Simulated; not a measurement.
## Charge state −2 of Li_Si in SiC (F-43m)

Aim: the structure, spin and electronic states of Li_Si in SiC (F-43m) with charge −2. The model is a cell of 54 host atoms with 1 Si taken out and 1 Li put in.

Method: plane-wave PAW DFT, r2SCAN; relaxation and single points of a defect supercell at fixed charge in a uniform background.

### 1. The structure

The cell holds 54 atoms: 26 Si, 27 C and 1 Li. Its edges and angles: a = 9.242 Å, b = 9.242 Å, c = 9.242 Å, α = 60.0°, β = 60.0°, γ = 60.0°. It derives from SiC (space group F-43m). Nearest the centre at fractional (0.333, 0.667, 0.667): Li35 at 0.00 Å, C30 at 1.89 Å, C34 at 1.89 Å, C36 at 1.89 Å, C18 at 1.89 Å, Si25 at 3.08 Å, Si23 at 3.08 Å, Si13 at 3.08 Å. The cell carries charge −2.

Screening for the image-charge correction: ε∞ = 7.06, ε0 = 10.43, computed on the host (DFPT, PBEsol, on the r2SCAN cell), and a cell off the functional's own equilibrium shifts the ionic part.

The cell's shortest repeat is 9.2 Å.

The total moment is held at 1 μB.

### 2. Geometry, r2SCAN

Random displacements of about 0.05 Å break the site symmetry at the start, so that the relaxation can reach a distorted minimum if there is one. Forces are taken on a 2×2×2 shifted mesh. The cell holds 2 electrons more than the neutral one, with a uniform background that keeps it neutral on the whole. The electron count is odd, so at least one spin is unpaired; this run locks the moment at 1 μB.

qm2_M1.relax/input.yaml

```yaml
crystal:
  lattice:
    - [0.0, 6.53488873, 6.53488873]
    - [6.53488873, 0.0, 6.53488873]
    - [6.53488873, 6.53488873, 0.0]
  atoms:
    - { symbol: Si, position: [0.0, 0.0, 0.0] }
    - { symbol: C, position: [0.08333333, 0.08333333, 0.08333333] }
    - { symbol: Si, position: [0.0, 0.0, 0.33333333] }
    - { symbol: C, position: [0.08333333, 0.08333333, 0.41666667] }
    - { symbol: Si, position: [0.0, 0.0, 0.66666667] }
    - { symbol: C, position: [0.08333333, 0.08333333, 0.75] }
    - { symbol: Si, position: [0.0, 0.33333333, 0.0] }
    - { symbol: C, position: [0.08333333, 0.41666667, 0.08333333] }
    - { symbol: Si, position: [0.0, 0.33333333, 0.33333333] }
    - { symbol: C, position: [0.08333333, 0.41666667, 0.41666667] }
    - { symbol: Si, position: [0.0, 0.33333333, 0.66666667] }
    - { symbol: C, position: [0.08333333, 0.41666667, 0.75] }
    - { symbol: Si, position: [0.0, 0.66666667, 0.0] }
    - { symbol: C, position: [0.08333333, 0.75, 0.08333333] }
    - { symbol: Si, position: [0.0, 0.66666667, 0.33333333] }
    - { symbol: C, position: [0.08333333, 0.75, 0.41666667] }
    - { symbol: Si, position: [0.0, 0.66666667, 0.66666667] }
    - { symbol: C, position: [0.08333333, 0.75, 0.75] }
    - { symbol: Si, position: [0.33333333, 0.0, 0.0] }
    - { symbol: C, position: [0.41666667, 0.08333333, 0.08333333] }
    - { symbol: Si, position: [0.33333333, 0.0, 0.33333333] }
    - { symbol: C, position: [0.41666667, 0.08333333, 0.41666667] }
    - { symbol: Si, position: [0.33333333, 0.0, 0.66666667] }
    - { symbol: C, position: [0.41666667, 0.08333333, 0.75] }
    - { symbol: Si, position: [0.33333333, 0.33333333, 0.0] }
    - { symbol: C, position: [0.41666667, 0.41666667, 0.08333333] }
    - { symbol: Si, position: [0.33333333, 0.33333333, 0.33333333] }
    - { symbol: C, position: [0.41666667, 0.41666667, 0.41666667] }
    - { symbol: Si, position: [0.33333333, 0.33333333, 0.66666667] }
    - { symbol: C, position: [0.41666667, 0.41666667, 0.75] }
    - { symbol: Si, position: [0.33333333, 0.66666667, 0.0] }
    - { symbol: C, position: [0.41666667, 0.75, 0.08333333] }
    - { symbol: Si, position: [0.33333333, 0.66666667, 0.33333333] }
    - { symbol: C, position: [0.41666667, 0.75, 0.41666667] }
    - { symbol: Li, position: [0.33333333, 0.66666667, 0.66666667] }
    - { symbol: C, position: [0.41666667, 0.75, 0.75] }
    - { symbol: Si, position: [0.66666667, 0.0, 0.0] }
    - { symbol: C, position: [0.75, 0.08333333, 0.08333333] }
    - { symbol: Si, position: [0.66666667, 0.0, 0.33333333] }
    - { symbol: C, position: [0.75, 0.08333333, 0.41666667] }
    - { symbol: Si, position: [0.66666667, 0.0, 0.66666667] }
    - { symbol: C, position: [0.75, 0.08333333, 0.75] }
    - { symbol: Si, position: [0.66666667, 0.33333333, 0.0] }
    - { symbol: C, position: [0.75, 0.41666667, 0.08333333] }
    - { symbol: Si, position: [0.66666667, 0.33333333, 0.33333333] }
    - { symbol: C, position: [0.75, 0.41666667, 0.41666667] }
    - { symbol: Si, position: [0.66666667, 0.33333333, 0.66666667] }
    - { symbol: C, position: [0.75, 0.41666667, 0.75] }
    - { symbol: Si, position: [0.66666667, 0.66666667, 0.0] }
    - { symbol: C, position: [0.75, 0.75, 0.08333333] }
    - { symbol: Si, position: [0.66666667, 0.66666667, 0.33333333] }
    - { symbol: C, position: [0.75, 0.75, 0.41666667] }
    - { symbol: Si, position: [0.66666667, 0.66666667, 0.66666667] }
    - { symbol: C, position: [0.75, 0.75, 0.75] }
  host:
    repeats: [3, 3, 3]
    atoms:
      - { symbol: Si, position: [0.0, 0.0, 0.0] }
      - { symbol: C, position: [0.25, 0.25, 0.25] }
total_charge: -2
basis:
  ecutwfc: 500
  xc_grid: 2
hamiltonian:
  xc: r2scan
  pseudopotentials: { kind: paw, paw: { folder: soft_1 } }
kpoints:
  mp_grid: { grid: [2, 2, 2], shift: [0.5, 0.5, 0.5] }
magnetization:
  spin_polarized: true
  initial_magnetization: 1
  spin_locking: { lock_magnetization: hard }
scf:
  occupations: { method: fixed }
  max_iter: 100
output:
  forces: true
  charged_corrections:
    epsilon: 7.06
    static_epsilon: 10.43
    defect_position: [0.333333, 0.666667, 0.666667]
relax:
  f_tol: 0.02
  max_steps: 80
  random_displacement: { amplitude: 0.05, seed: 8414 }
checkpoint:
  write: "../qm2_M1.relax.run"
  compress: false
  write_wavefunctions: true
  write_every: 100000
```

Run with:

```sh
> dft run input.yaml --threads 4 --pin off --max-ram 7536MiB --backend cpu --events-out ev --progress --plain --runs-dir out
```

Numbers of over 12 decimals in the logs are rounded to 6 here.

Output:

```text
[... repeated set-up lines and file paths are left out, and long positions are rounded to six places ...]
Warning: This run holds its total moment fixed (magnetization.spin_locking.lock_magnetization: hard) and mixes its density by anderson or broyden (scf.mixing.algorithm, typed or taken by auto). [...]
Engine: dft, x86_64-unknown-linux-gnu
Pseudopotentials: kind: paw
Pseudopotential: Si, paw, valence charge 4, recommended cutoff 500 eV (meta_gga), soft_1/Si.paw
Pseudopotential: C, paw, valence charge 4, recommended cutoff 500 eV (meta_gga), soft_1/C.paw
Pseudopotential: Li, paw, valence charge 3, recommended cutoff 500 eV (meta_gga), soft_1/Li.paw
Functional definition: r2SCAN
  parameter k0 = 0.174
  parameter k1 = 0.065
  parameter a1 = 4.9479
  exchange = r2scan_x(k0 = k0, k1 = k1, a1 = a1)
  correlation = r2scan_c
Crystal: 54 atoms, lattice volume = 558.142 Å³
Basis set: ecut = 500 eV, 14163 PW (Γ), exchange–correlation on 144×144×144 points (8 copies of the dense FFT grid, shifted against one another)
Bands: 163, of which v1, the nominal top of the filled ones, is band 109 counted from 1 (108 counted from 0)
Symmetry: 1 space group operations
k-points: 4 of 8 (time reversal used)
Non-local potential: Si, projectors of the file, l = 0: 2, l = 1: 2, l = 2: 1
Non-local potential: C, projectors of the file, l = 0: 2, l = 1: 2, l = 2: 1
Non-local potential: Li, projectors of the file, l = 0: 3, l = 1: 2, l = 2: 1
PAW form: soft (Blöchl's): semilocal exchange-correlation on the pseudo side does not see the compensation charge
PAW frozen core: Si, regenerated for the run's functional (the file was generated under x = pbe(κ = 0.804, μ = 0.219515), c = pbe(β = 0.066725))
PAW frozen core: C, regenerated for the run's functional (the file was generated under x = pbe(κ = 0.804, μ = 0.219515), c = pbe(β = 0.066725))
PAW one-centre angular grid: Si, 302 points (default); XC on 160 Gauss nodes
PAW one-centre angular grid: C, 302 points (default); XC on 219 of its mesh's 2255 points in the sphere
PAW one-centre angular grid: Li, 302 points (default); XC on 295 of its mesh's 2161 points in the sphere
Initial density: superposition of atomic densities (chi_scale 0.1, normalization cell, long waves kept (reshape's long-wave potential 0.11 eV rms))
Starting moments: Σ|m| = 1 μB on 54 of 54 sites
Initial wavefunctions: pseudopotential atomic-orbital guess
Functional: x = r2scan, c = r2scan; τ floored in thin density (d = 2e-4 eV/Å³)
SCF iter   1: F=—  HF=-23640.729324 eV  |F-HF|=—  |Δ(HF+E_count)|=         —  Δρ=7.13e-2 (↑7.13e-2 ↓6.96e-2)  dr2=1.52e2  dr2_τ=3.71e0  dr2_m=1.20e-2  M=1.000 μB ∫|m|=1.001 μB  β_m=1.20  ethr=3.10e-3  ⟨swp⟩=5.0  Hψ=4526  notcnv=0  defer=408
preconditioner: auto → Resta (q_TF=auto, 2.331 Å⁻¹)  ε∞=3.9  [insulator: Δε(μ)=0.020 eV  Ē_g=13.607 eV  n_scr=112 (ndim 8)  ℏωp=23.0 eV  f_vac=0.000  ε∞_Penn≈3.9]
spin=Collinear: Resta preconditioning applied to the charge; magnetization (m = ρ↑ − ρ↓) channel mixes plain (no charge-response kernel on spin).
SCF iter   2: F=—  HF=-23612.276104 eV  |F-HF|=—  |Δ(HF+E_count)|=    2.85e1  Δρ=4.12e-2 (↑4.12e-2 ↓4.12e-2)  dr2=4.84e1  dr2_τ=2.04e-1  dr2_m=5.28e-2  M=1.000 μB ∫|m|=1.186 μB  β_m=1.20  ethr=3.10e-3  ⟨swp⟩=3.0  Hψ=2288  notcnv=0  defer=414  κ⁻¹=1.0e0(r=1)
SCF iter   3: F=—  HF=-23603.295236 eV  |F-HF|=—  |Δ(HF+E_count)|=    8.98e0  Δρ=1.66e-2 (↑1.66e-2 ↓1.63e-2)  dr2=4.52e0  dr2_τ=2.57e-2  dr2_m=2.25e-2  M=1.000 μB ∫|m|=1.284 μB  β_m=1.20  ethr=3.10e-3  ⟨swp⟩=3.4  Hψ=2291  notcnv=0  defer=414  κ⁻¹=6.7e-2(r=2)
SCF iter   4: F=—  HF=-23603.666817 eV  |F-HF|=—  |Δ(HF+E_count)|=   3.72e-1  Δρ=1.07e-2 (↑1.06e-2 ↓1.07e-2)  dr2=1.50e0  dr2_τ=8.39e-3  dr2_m=5.95e-3  M=1.000 μB ∫|m|=1.189 μB  β_m=1.20  ethr=2.08e-3  ⟨swp⟩=2.9  Hψ=2072  notcnv=0  defer=417  κ⁻¹=7.0e-3(r=3)
SCF iter   5: F=—  HF=-23603.892530 eV  |F-HF|=—  |Δ(HF+E_count)|=   2.26e-1  Δρ=7.03e-3 (↑4.30e-3 ↓7.03e-3)  dr2=7.79e-1  dr2_τ=3.48e-3  dr2_m=2.92e-2  M=1.000 μB ∫|m|=1.180 μB  β_m=1.20  ethr=6.92e-4  ⟨swp⟩=2.0  Hψ=1374  notcnv=0  defer=417  κ⁻¹=1.1e-3(r=4)
SCF iter   6: F=—  HF=-23603.886644 eV  |F-HF|=—  |Δ(HF+E_count)|=   5.89e-3  Δρ=5.71e-3 (↑4.01e-3 ↓5.71e-3)  dr2=5.85e-1  dr2_τ=2.04e-3  dr2_m=1.19e-2  M=1.000 μB ∫|m|=1.161 μB  β_m=1.20  ethr=3.59e-4  ⟨swp⟩=2.0  Hψ=1071  notcnv=0  defer=406  κ⁻¹=4.1e-4(r=5)
SCF iter   7: F=—  HF=-23603.862979 eV  |F-HF|=—  |Δ(HF+E_count)|=   2.37e-2  Δρ=5.72e-3 (↑2.17e-3 ↓5.72e-3)  dr2=3.67e-1  dr2_τ=5.56e-3  dr2_m=4.52e-2  M=1.000 μB ∫|m|=1.191 μB  β_m=1.20  ethr=2.70e-4  ⟨swp⟩=3.0  Hψ=1902  notcnv=0  defer=419  κ⁻¹=9.8e-5(r=6)
SCF iter   8: F=—  HF=-23603.897950 eV  |F-HF|=—  |Δ(HF+E_count)|=   3.50e-2  Δρ=2.41e-3 (↑9.44e-4 ↓2.41e-3)  dr2=6.70e-2  dr2_τ=8.03e-4  dr2_m=8.24e-3  M=1.000 μB ∫|m|=1.158 μB  β_m=1.20  ethr=1.69e-4  ⟨swp⟩=3.0  Hψ=1915  notcnv=0  defer=420  κ⁻¹=5.8e-5(r=7)
SCF iter   9: F=—  HF=-23603.905027 eV  |F-HF|=—  |Δ(HF+E_count)|=   7.08e-3  Δρ=2.64e-3 (↑6.41e-4 ↓2.64e-3)  dr2=8.93e-2  dr2_τ=8.29e-4  dr2_m=8.63e-3  M=1.000 μB ∫|m|=1.155 μB  β_m=1.20  ethr=3.09e-5  ⟨swp⟩=2.4  Hψ=1524  notcnv=0  defer=420  κ⁻¹=3.0e-5(r=8)
SCF iter  10: F=—  HF=-23603.905061 eV  |F-HF|=—  |Δ(HF+E_count)|=   3.41e-5  Δρ=2.74e-3 (↑6.43e-4 ↓2.74e-3)  dr2=9.48e-2  dr2_τ=9.09e-4  dr2_m=9.35e-3  M=1.000 μB ∫|m|=1.157 μB  β_m=1.20  ethr=3.09e-5  ⟨swp⟩=1.0  Hψ=917  notcnv=0  defer=392  κ⁻¹=2.1e-6(r=8)
SCF iter  11: F=—  HF=-23603.904276 eV  |F-HF|=—  |Δ(HF+E_count)|=   7.85e-4  Δρ=1.83e-3 (↑5.63e-4 ↓1.83e-3)  dr2=4.04e-2  dr2_τ=4.49e-4  dr2_m=4.29e-3  M=1.000 μB ∫|m|=1.150 μB  β_m=1.20  ethr=3.09e-5  ⟨swp⟩=3.0  Hψ=1646  notcnv=0  defer=420  κ⁻¹=1.4e-5(r=8)
SCF iter  12: F=—  HF=-23603.904556 eV  |F-HF|=—  |Δ(HF+E_count)|=   2.80e-4  Δρ=6.46e-4 (↑3.42e-4 ↓6.46e-4)  dr2=4.72e-3  dr2_τ=5.52e-5  dr2_m=4.65e-4  M=1.000 μB ∫|m|=1.151 μB  β_m=1.20  ethr=1.86e-5  ⟨swp⟩=3.0  Hψ=1694  notcnv=0  defer=420  κ⁻¹=1.4e-5(r=8)
SCF iter  13: F=—  HF=-23603.904947 eV  |F-HF|=—  |Δ(HF+E_count)|=   3.91e-4  Δρ=5.29e-4 (↑2.67e-4 ↓5.29e-4)  dr2=3.36e-3  dr2_τ=3.05e-5  dr2_m=2.77e-4  M=1.000 μB ∫|m|=1.152 μB  β_m=1.20  ethr=2.17e-6  ⟨swp⟩=2.5  Hψ=2150  notcnv=0  defer=420  κ⁻¹=1.7e-5(r=8)
SCF iter  14: F=—  HF=-23603.905122 eV  |F-HF|=—  |Δ(HF+E_count)|=   1.74e-4  Δρ=3.11e-4 (↑2.37e-4 ↓3.11e-4)  dr2=1.20e-3  dr2_τ=9.52e-6  dr2_m=5.45e-5  M=1.000 μB ∫|m|=1.151 μB  β_m=1.20  ethr=1.55e-6  ⟨swp⟩=2.5  Hψ=1618  notcnv=0  defer=420  κ⁻¹=1.7e-5(r=8)
[...]
SCF iter   5: F=—  HF=-23606.830674 eV  |F-HF|=—  |Δ(HF+E_count)|=   3.47e-8  Δρ=6.55e-6 (↑5.79e-6 ↓6.55e-6)  dr2=9.44e-7  dr2_τ=3.73e-9  dr2_m=6.92e-9  M=1.000 μB ∫|m|=1.152 μB  β_m=1.20  ethr=1.08e-9  ⟨swp⟩=2.0  Hψ=1626  notcnv=0  defer=403  κ⁻¹=4.6e-3(r=4)
SCF iter   6: F=—  HF=-23606.830674 eV  |F-HF|=—  |Δ(HF+E_count)|=   4.24e-9  Δρ=2.84e-6 (↑2.84e-6 ↓2.83e-6)  dr2=1.44e-7  dr2_τ=1.33e-9  dr2_m=4.07e-9  M=1.000 μB ∫|m|=1.152 μB  β_m=1.20  ethr=4.35e-10  ⟨swp⟩=2.0  Hψ=1612  notcnv=0  defer=403  κ⁻¹=8.2e-4(r=5)
SCF iter   7: F=—  HF=-23606.830674 eV  |F-HF|=—  |Δ(HF+E_count)|=   3.43e-8  Δρ=2.33e-6 (↑1.61e-6 ↓2.33e-6)  dr2=7.81e-8  dr2_τ=6.40e-10  dr2_m=4.58e-9  M=1.000 μB ∫|m|=1.152 μB  β_m=1.20  ethr=4.61e-11  ⟨swp⟩=4.0  Hψ=3093  notcnv=0  κ⁻¹=2.6e-4(r=6)
SCF iter   8: F=—  HF=-23606.830674 eV  |F-HF|=—  |Δ(HF+E_count)|=   9.15e-9  Δρ=1.60e-6 (↑1.09e-6 ↓1.60e-6)  dr2=3.81e-8  dr2_τ=3.27e-10  dr2_m=2.17e-9  M=1.000 μB ∫|m|=1.152 μB  β_m=1.20  ethr=3.60e-11  ⟨swp⟩=3.9  Hψ=2985  notcnv=0  κ⁻¹=1.3e-4(r=7)
SCF iter   9: F=—  HF=-23606.830674 eV  |F-HF|=—  |Δ(HF+E_count)|=   5.77e-9  Δρ=1.24e-6 (↑5.44e-7 ↓1.24e-6)  dr2=1.80e-8  dr2_τ=2.47e-10  dr2_m=1.94e-9  M=1.000 μB ∫|m|=1.152 μB  β_m=1.20  ethr=1.76e-11  ⟨swp⟩=4.0  Hψ=3160  notcnv=0  κ⁻¹=2.2e-5(r=8)
SCF iter  10: F=-23606.830674 eV  HF=-23606.830674 eV  |F-HF|=1.20e-9  |Δ(HF+E_count)|=   1.66e-9  Δρ=5.39e-7 (↑2.84e-7 ↓5.39e-7)  dr2=3.71e-9  dr2_τ=4.28e-11  dr2_m=3.17e-10  M=1.000 μB ∫|m|=1.152 μB  ethr=8.31e-12  ⟨swp⟩=3.5  Hψ=2837  notcnv=0
SCF 8 converged in 10 iterations: F = -23606.830674 eV  dr2 = 3.71e-9
relax step   8: F+E_penalty+E_count = -23606.83067441 eV  Δ(F+E_penalty+E_count) = -2.264e-4 eV  max|allowed force component| = 5.599e-3 eV/Å  Δτ_max = 0.0025 Å  (10 SCF iters, accepted)
NSCF: frozen V_eff on 4 k-points
the band table was solved once a step of the walk had ended and its energy, with any forces and stress, was formed, with the checks that follow a solve (7686 applications of the Hamiltonian). They found nothing against the state; [...]
iter 1 solved again at ethr=1.71e-12 eV; its pass at ethr=3.10e-3 eV (dr2=3.70e-9 eV) is discarded
SCF iter   1: F=—  HF=-23606.830674 eV  |F-HF|=—  |Δ(HF+E_count)|=         —  Δρ=5.39e-7 (↑2.84e-7 ↓5.39e-7)  dr2=3.69e-9  dr2_τ=4.27e-11  dr2_m=3.16e-10  M=1.000 μB ∫|m|=1.152 μB  β_m=1.20  ethr=1.71e-12  ⟨swp⟩=3.0  Hψ=4638  notcnv=0
SCF iter   2: F=-23606.830674 eV  HF=-23606.830674 eV  |F-HF|=1.84e-9  |Δ(HF+E_count)|=  6.44e-10  Δρ=4.07e-7 (↑2.13e-7 ↓4.07e-7)  dr2=3.28e-9  dr2_τ=1.18e-11  dr2_m=9.01e-11  M=1.000 μB ∫|m|=1.152 μB  ethr=1.70e-12  ⟨swp⟩=3.0  Hψ=2261  notcnv=0
SCF 9 converged in 2 iterations: F = -23606.830674 eV  dr2 = 3.28e-9
NSCF: frozen V_eff on 4 k-points
the band table was solved once a step of the walk had ended and its energy, with any forces and stress, was formed, with the checks that follow a solve (4846 applications of the Hamiltonian). They found nothing against the state; [...]
SCF converged after 2 iterations
Stability not checked: this state was not tested for a lower state beside it, because the mixer in use, unlike msr1, does not test its closes by its own steps (another_mixer; see scf.mixing.algorithm and scf.lower_state_search)
Magnetization: 1.0000 μB (109.0000 up, 108.0000 down)
Absolute magnetization: 1.1544 μB (∫|ρ↑−ρ↓|, with the PAW one-centre terms)
Spin contamination: 0.0075 ħ² per cell (⟨S²⟩ above its minimum at these occupations)
Per-site moments (μB) at R_I (Å): [(-7.357970812636325e-5, 0.776177), (0.00104922, 0.779772), (-0.000119622, 0.776409), [... 51 left out ...]
Free energy (F): -23606.830674 eV
Harris-Foulkes:  -23606.830674 eV  (|F-HF|=1.84e-9)
Internal energy: -23606.830674 eV  (E = F + TS)
E sigma→0 (E₀):  -23606.830674 eV
Fermi energy:    10.211512 (↑ 9.772045, ↓ 10.211512) eV
--- Per-component energies (eV) ---
  E_band       = 578.517252
  E_kinetic    = 3620.915717
  E_local      = -2717.359712  (includes V_loc(G=0)·N_el)
  E_nonlocal   = 1156.490688
  E_hartree    = 907.983092
  E_xc         = -2715.197271
  E_vxc        = -3170.970361  (∫ρ·V_xc dr)
  E_paw        = -16246.658016  (= ΣΔE_a)
  E_vpaw       = -274.758911  (= ΣTr[D̂ρ^β])
  E_aug_tail   = 0.000519  (compensation charges beyond the density's cutoff)
  E_vtau       = 148.233108  (kinetic-family band-sum trace: ∫τ·v_τ [+ j·A + Jᵃ·Aᵃ] dr)
  E_ewald      = -7610.349536
  E_core_change = -2.656155  (= ΣΔE_core)
  E_smearing   = -0.000000  (= −TS)
  E_closure    = 0.000000  (closes the sum)
  E_deformation_potential = -35.842118  (in the stress; not in F)
  Σ components = -23606.830674   (vs F -23606.830674, Δ=0.00e0)
--- Forces (eV/Å), atoms counted from 1 ---
  atom   1  Si     0.00287008    -0.00051369    -0.00061763
  atom   2  C     -0.00132726     0.00229558    -0.00157584
  [... 2 atoms left out ...]
  atom   5  Si     0.00004437     0.00206953    -0.00033959
  [... 7 atoms left out ...]
  atom  13  Si     0.00218858     0.00309572     0.00041567
  [... 4 atoms left out ...]
  atom  18  C      0.00285673    -0.00565508     0.00328332
  [... 4 atoms left out ...]
  atom  23  Si     0.00123233     0.00341459    -0.00029739
  [... 6 atoms left out ...]
  atom  30  C     -0.00449703    -0.00220461     0.00536419
  atom  31  Si    -0.00364618    -0.00370637     0.00424169
  [... 2 atoms left out ...]
  atom  34  C     -0.00523050    -0.00559799    -0.00156358
  atom  35  Li    -0.00293922     0.00376797    -0.00268731
  atom  36  C      0.00552225     0.00057134    -0.00349133
  [... 16 atoms left out ...]
  atom  53  Si     0.00271720     0.00041137     0.00019955
  [... 1 atom left out ...]
  max |Σ_I F_I| component: 3.84e-3 eV/Å
--- Charged-cell corrections in eV (Makov–Payne, q = -2.000 e, ε = 10.430) ---
  F (periodic)     = -23606.830674  (uncorrected; the corrections below are reported, never added to it)
  E_corr1          = +0.968625  (monopole, q²α_M/2εL)
  F Makov-Payne    = -23605.862050  (F + E_corr1; no measured alignment; for a localised charge, not one spread in a band: unchecked)
  no potential alignment in this run, which stands beside a crystal: run the host's input off dft write-host-input, and read the two finished runs by dft place-levels (neither reads a slab, a wire or a sheet, whose cell leaves a vacuum)
--- Band table (eV; the first three rows and the last of 8) ---
  k-point 0 ↑: bands = ["-34.6898", "-6.9530", "-5.8688", "-5.2114", [... 155 left out ...] "18.0231", "18.0432", "18.2261", "18.3288"]
  k-point 1 ↑: bands = ["-34.6898", "-6.6054", "-6.2119", "-5.8792", [... 155 left out ...] "17.7629", "17.9243", "17.9744", "18.0825"]
  [... further k-points left out ...]
--- Relaxed structure (8 steps of the walk, 8 accepted, 0 SCFs on fresh bases) ---
  F+E_penalty+E_count = -23606.83067441 eV   max|allowed force component| = 5.599e-3 eV/Å
  atoms:
    - { symbol: Si, position: [0.000349, -0.000260, -0.000651] }
    - { symbol: C, position: [0.082911, 0.084004, 0.083434] }
    [... 2 atoms left out ...]
    - { symbol: Si, position: [0.001802, -0.004268, 0.668287] }
    [... 7 atoms left out ...]
    - { symbol: Si, position: [0.000996, 0.669039, -0.004239] }
    [... 4 atoms left out ...]
    - { symbol: C, position: [0.064352, 0.755933, 0.756370] }
    [... 4 atoms left out ...]
    - { symbol: Si, position: [0.335507, -0.006276, 0.669322] }
    [... 6 atoms left out ...]
    - { symbol: C, position: [0.423024, 0.395862, 0.756981] }
    - { symbol: Si, position: [0.335395, 0.670142, -0.006442] }
    [... 2 atoms left out ...]
    - { symbol: C, position: [0.422468, 0.756002, 0.398256] }
    - { symbol: Li, position: [0.332840, 0.672260, 0.666620] }
    - { symbol: C, position: [0.421602, 0.755426, 0.755396] }
    [... 16 atoms left out ...]
    - { symbol: Si, position: [0.659714, 0.670133, 0.669225] }
    [... 1 atom left out ...]
```

It took 10 min on 4 threads of Intel Xeon Platinum 8259CL at 2.50GHz (Skylake/Cascade Lake), shared host; peak memory 3.3 GiB.

[end of part 1 of 2]

[Logs are printed without paths, hosts, clocks, repeated set-up lines and the standing remarks that a program may print on its own settings, such as how far it seeks lower states.]

[Hosts, paths, dates, database ids (printed as entryN), source tags and the programs' standing remarks are cut or masked in the printed files.]

[A defect's name tells the site on which it was built; relaxed atoms can leave that site.]

[For some hosts the program warned that the k-mesh of the response run may be too coarse for force constants and the static dielectric constant; such warnings are not shown here.]
